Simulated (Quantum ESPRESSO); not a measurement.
# GaSb (F-43m): a worked LO-TO splitting

How high does the longitudinal optical mode of GaSb (F-43m) lie, given the transverse one, the Born charge and ε∞?

Program: Quantum ESPRESSO 7.5. Level of theory: DFT LDA, scalar-relativistic, plane waves, GBRV ultrasoft pseudopotentials. Results are calculated unless marked as measured.

The database entry behind the starting cell differs from later determinations by our own check (about 0.4 % long), so it need not match the best structure at ambient conditions.

### Step 1. Set-up

Symmetry: F-43m, No. 216, cubic system. The conventional cell has a = 6.047 Å, b = 6.047 Å, c = 6.047 Å, α = 90.00°, β = 90.00°, γ = 90.00°. Nearest to Ga lie 4 Sb at 2.62 Å. Sb has 4 Ga at 2.62 Å nearest. Farther neighbours are not listed.

This is the cell after its relaxation at this level of theory, not the database cell from which that began.

### Step 2. What the response run gave

A linear-response run on the relaxed cell, with the response to an electric field; only its zone-centre results are used. Cutoff 50 Ry, k mesh 8×8×8 with shifts.

Log:

```text
[banners, grids, parts of the stress and lines that vanish by symmetry left out]
Program PHONON v.7.5
     Reading xml data from directory:

[...]
Exchange-correlation= PZ
                           (   1   1   0   0   0   0   0)
[...]
kinetic-energy cut-off    =      50.0000  Ry
     charge density cut-off    =     400.0000  Ry
     convergence threshold     =      1.0E-18
[...]
Exchange-correlation= PZ
                           (   1   1   0   0   0   0   0)
[...]
q = (   0.0000000   0.0000000   0.0000000 )
     25 Sym.Ops. (with q -> -q+G )
     G cutoff = 1323.1823  (  50557 G-vectors)     FFT grid: ( 54, 54, 54)
     G cutoff =  661.5911  (  17933 G-vectors)  smooth grid: ( 40, 40, 40)
     number of k points=    60
[...]
Mode symmetry, T_d (-43m)  point group:
[...]
Dielectric constant
[...]
End of electric fields calculation
          Dielectric constant in cartesian axis
          (      19.051085823      -0.000000000      -0.000000000 )
          (      -0.000000000      19.051085823       0.000000000 )
          (      -0.000000000       0.000000000      19.051085823 )
          Effective charges (d Force / dE) in cartesian axis without acoustic sum rule applied (asr)
           atom    1  Ga    Mean Z*:        1.66796
      Ex  (        1.66796        0.00000       -0.00000 )
      Ey  (        0.00000        1.66796        0.00000 )
      Ez  (       -0.00000        0.00000        1.66796 )
           atom    2  Sb    Mean Z*:       -1.68069
      Ex  (       -1.68069        0.00000        0.00000 )
      Ey  (        0.00000       -1.68069        0.00000 )
      Ez  (        0.00000        0.00000       -1.68069 )
          Effective charges Sum: Mean:       -0.01272
[...]
Effective charges (d Force / dE) in cartesian axis with asr applied:
           atom    1  Ga    Mean Z*:        1.67432
[...]
atom    2  Sb    Mean Z*:       -1.67432
[...]
Representation #   1 modes #   1   2   3
[...]
End of self-consistent calculation
     Convergence has been achieved
     Representation #   2 modes #   4   5   6
[...]
End of self-consistent calculation
     Convergence has been achieved
[...]
Dielectric constant in cartesian axis
          (      19.051085823      -0.000000000      -0.000000000 )
          (      -0.000000000      19.051085823       0.000000000 )
          (      -0.000000000       0.000000000      19.051085823 )
          Effective charges (d Force / dE) in cartesian axis without acoustic sum rule applied (asr)
           atom    1  Ga    Mean Z*:        1.66796
      Ex  (        1.66796        0.00000       -0.00000 )
      Ey  (        0.00000        1.66796        0.00000 )
      Ez  (       -0.00000        0.00000        1.66796 )
           atom    2  Sb    Mean Z*:       -1.68069
      Ex  (       -1.68069        0.00000        0.00000 )
      Ey  (        0.00000       -1.68069        0.00000 )
      Ez  (        0.00000        0.00000       -1.68069 )
          Effective charges Sum: Mean:       -0.01272
[...]
Effective charges (d Force / dE) in cartesian axis with asr applied:
           atom    1  Ga    Mean Z*:        1.67432
[...]
atom    2  Sb    Mean Z*:       -1.67432
[...]
q = (    0.000000000   0.000000000   0.000000000 )
[...]
freq (    1) =      -0.223506 [THz] =      -7.455354 [cm-1]
     freq (    2) =      -0.223506 [THz] =      -7.455354 [cm-1]
     freq (    3) =      -0.223506 [THz] =      -7.455354 [cm-1]
     freq (    4) =       6.792438 [THz] =     226.571359 [cm-1]
     freq (    5) =       6.792438 [THz] =     226.571359 [cm-1]
     freq (    6) =       6.792438 [THz] =     226.571359 [cm-1]
[...]
Mode symmetry, T_d (-43m)  point group:
     freq (   1-   3) =         -7.5  [cm-1]   --> T_2  G_15 P_4   I+R
     freq (   4-   6) =        226.6  [cm-1]   --> T_2  G_15 P_4   I+R

   JOB DONE.
```

| quantity | value |
| --- | --- |
| cell volume Ω (Å³) | 55.287 |
| mass of Ga (u) | 69.723 |
| mass of Sb (u) | 121.760 |
| Born charge of Ga, raw (e) | 1.668 |
| Born charge of Sb, raw (e) | -1.681 |
| ε∞ | 19.051 |
| ω(TO) after the sum rule (cm⁻¹) | 226.7 |

### Step 3. The calculation

The charges must sum to zero over the cell; taking off their mean, -0.006 e, leaves Z* = 1.674 e on Ga. In the polar mode Ga moves against Sb, so the reduced mass is μ = 69.72 × 121.76 / 191.48 = 44.335 u.

A longitudinal wave builds up a field that adds to the restoring force: ω(LO)² = ω(TO)² + 4π Z*² / (μ Ω ε∞), in Hartree atomic units. With μ = 80818 electron masses and Ω = 373.09 bohr³ the second term is 6.1327e-08 Ha², or 2954 cm⁻² (1 Ha = 219474.6 cm⁻¹).

So ω(LO) = √(51393 + 2954) = 233.1 cm⁻¹, and by the Lyddane-Sachs-Teller relation ε₀ = ε∞ (ω(LO)/ω(TO))² = 20.15.

### Step 4. Check against the program

The analysis program adds the same non-analytic term to the full matrix, here for q along (1 0 0).

Log:

```text
[banner, memory and clock lines left out]
Program DYNMAT v.7.5

     Reading Dynamical Matrix from file g.dyn
     ...Force constants read
     ...epsilon and Z* read

     Polarizability (A^3 units)
     multiply by 0.142510 for Clausius-Mossotti correction
        79.417463   -0.000000   -0.000000
        -0.000000   79.417463    0.000000
        -0.000000    0.000000   79.417463

     IR activities are in (D/A)^2/amu units

# mode   [cm-1]    [THz]      IR
    1     -0.00   -0.0000    0.0000
    2      0.00    0.0000    0.0000
    3      0.00    0.0000    0.0000
    4    226.70    6.7964    1.4588
    5    226.70    6.7964    1.4588
    6    233.13    6.9890    1.4588
```

ε₀ comes from the program's run without a direction of q.

| quantity | by hand | program |
| --- | --- | --- |
| ω(LO) (cm⁻¹) | 233.1 | 233.1 |
| ε₀ | 20.15 | 20.15 |

### Step 5. Results

```
TO mode                    : 226.7 cm⁻¹
LO mode                    : 233.1 cm⁻¹
static dielectric constant : 20.15
```

In words: The LO mode of GaSb (F-43m) lies at 233 cm⁻¹, 6 cm⁻¹ above the TO mode; the formula meets the program within 0.1 cm⁻¹, as it must for a cubic crystal with one polar mode. ω(LO)² − ω(TO)² goes with Z*²/ε∞: an error of 5 % in ε∞ would move the LO mode by 0.3 cm⁻¹, and semilocal functionals tend to overestimate ε∞. These are harmonic values at zero temperature, at the volume of this functional, for the structure held cubic; stability elsewhere in the zone is no part of this calculation.

Wall times in the study that this comes from, which may hold more runs than are used here (LDA, GaSb, 2 atoms, k-mesh 8×8×8, cutoff 50 Ry), on shared hosts:

| program | run | hardware | runs | wall time |
| --- | --- | --- | --- | --- |
| Quantum ESPRESSO's pw.x | SCF | 4 MPI ranks of Arm Neoverse V2 | 1 | 25 s |
| Quantum ESPRESSO's ph.x | phonons by linear response | 4 MPI ranks of Arm Neoverse V2 | 1 | 8.7 min |
| Quantum ESPRESSO's dynmat.x | zone-centre modes, IR and Raman | 1 thread of Arm Neoverse V2 | 2 | 0.47 s each |

Each time is that of one step. Some steps read the files of earlier runs, which need not all be listed here.

[Host names and launcher messages were left out of these logs when they were recorded.]

[Logs are printed without paths, hosts, clocks, repeated set-up lines and the standing remarks that a program may print on its own settings, such as how far it seeks lower states.]

[Hosts, paths, dates, database ids (printed as entryN), source tags and the programs' standing remarks are cut or masked in the printed files.]
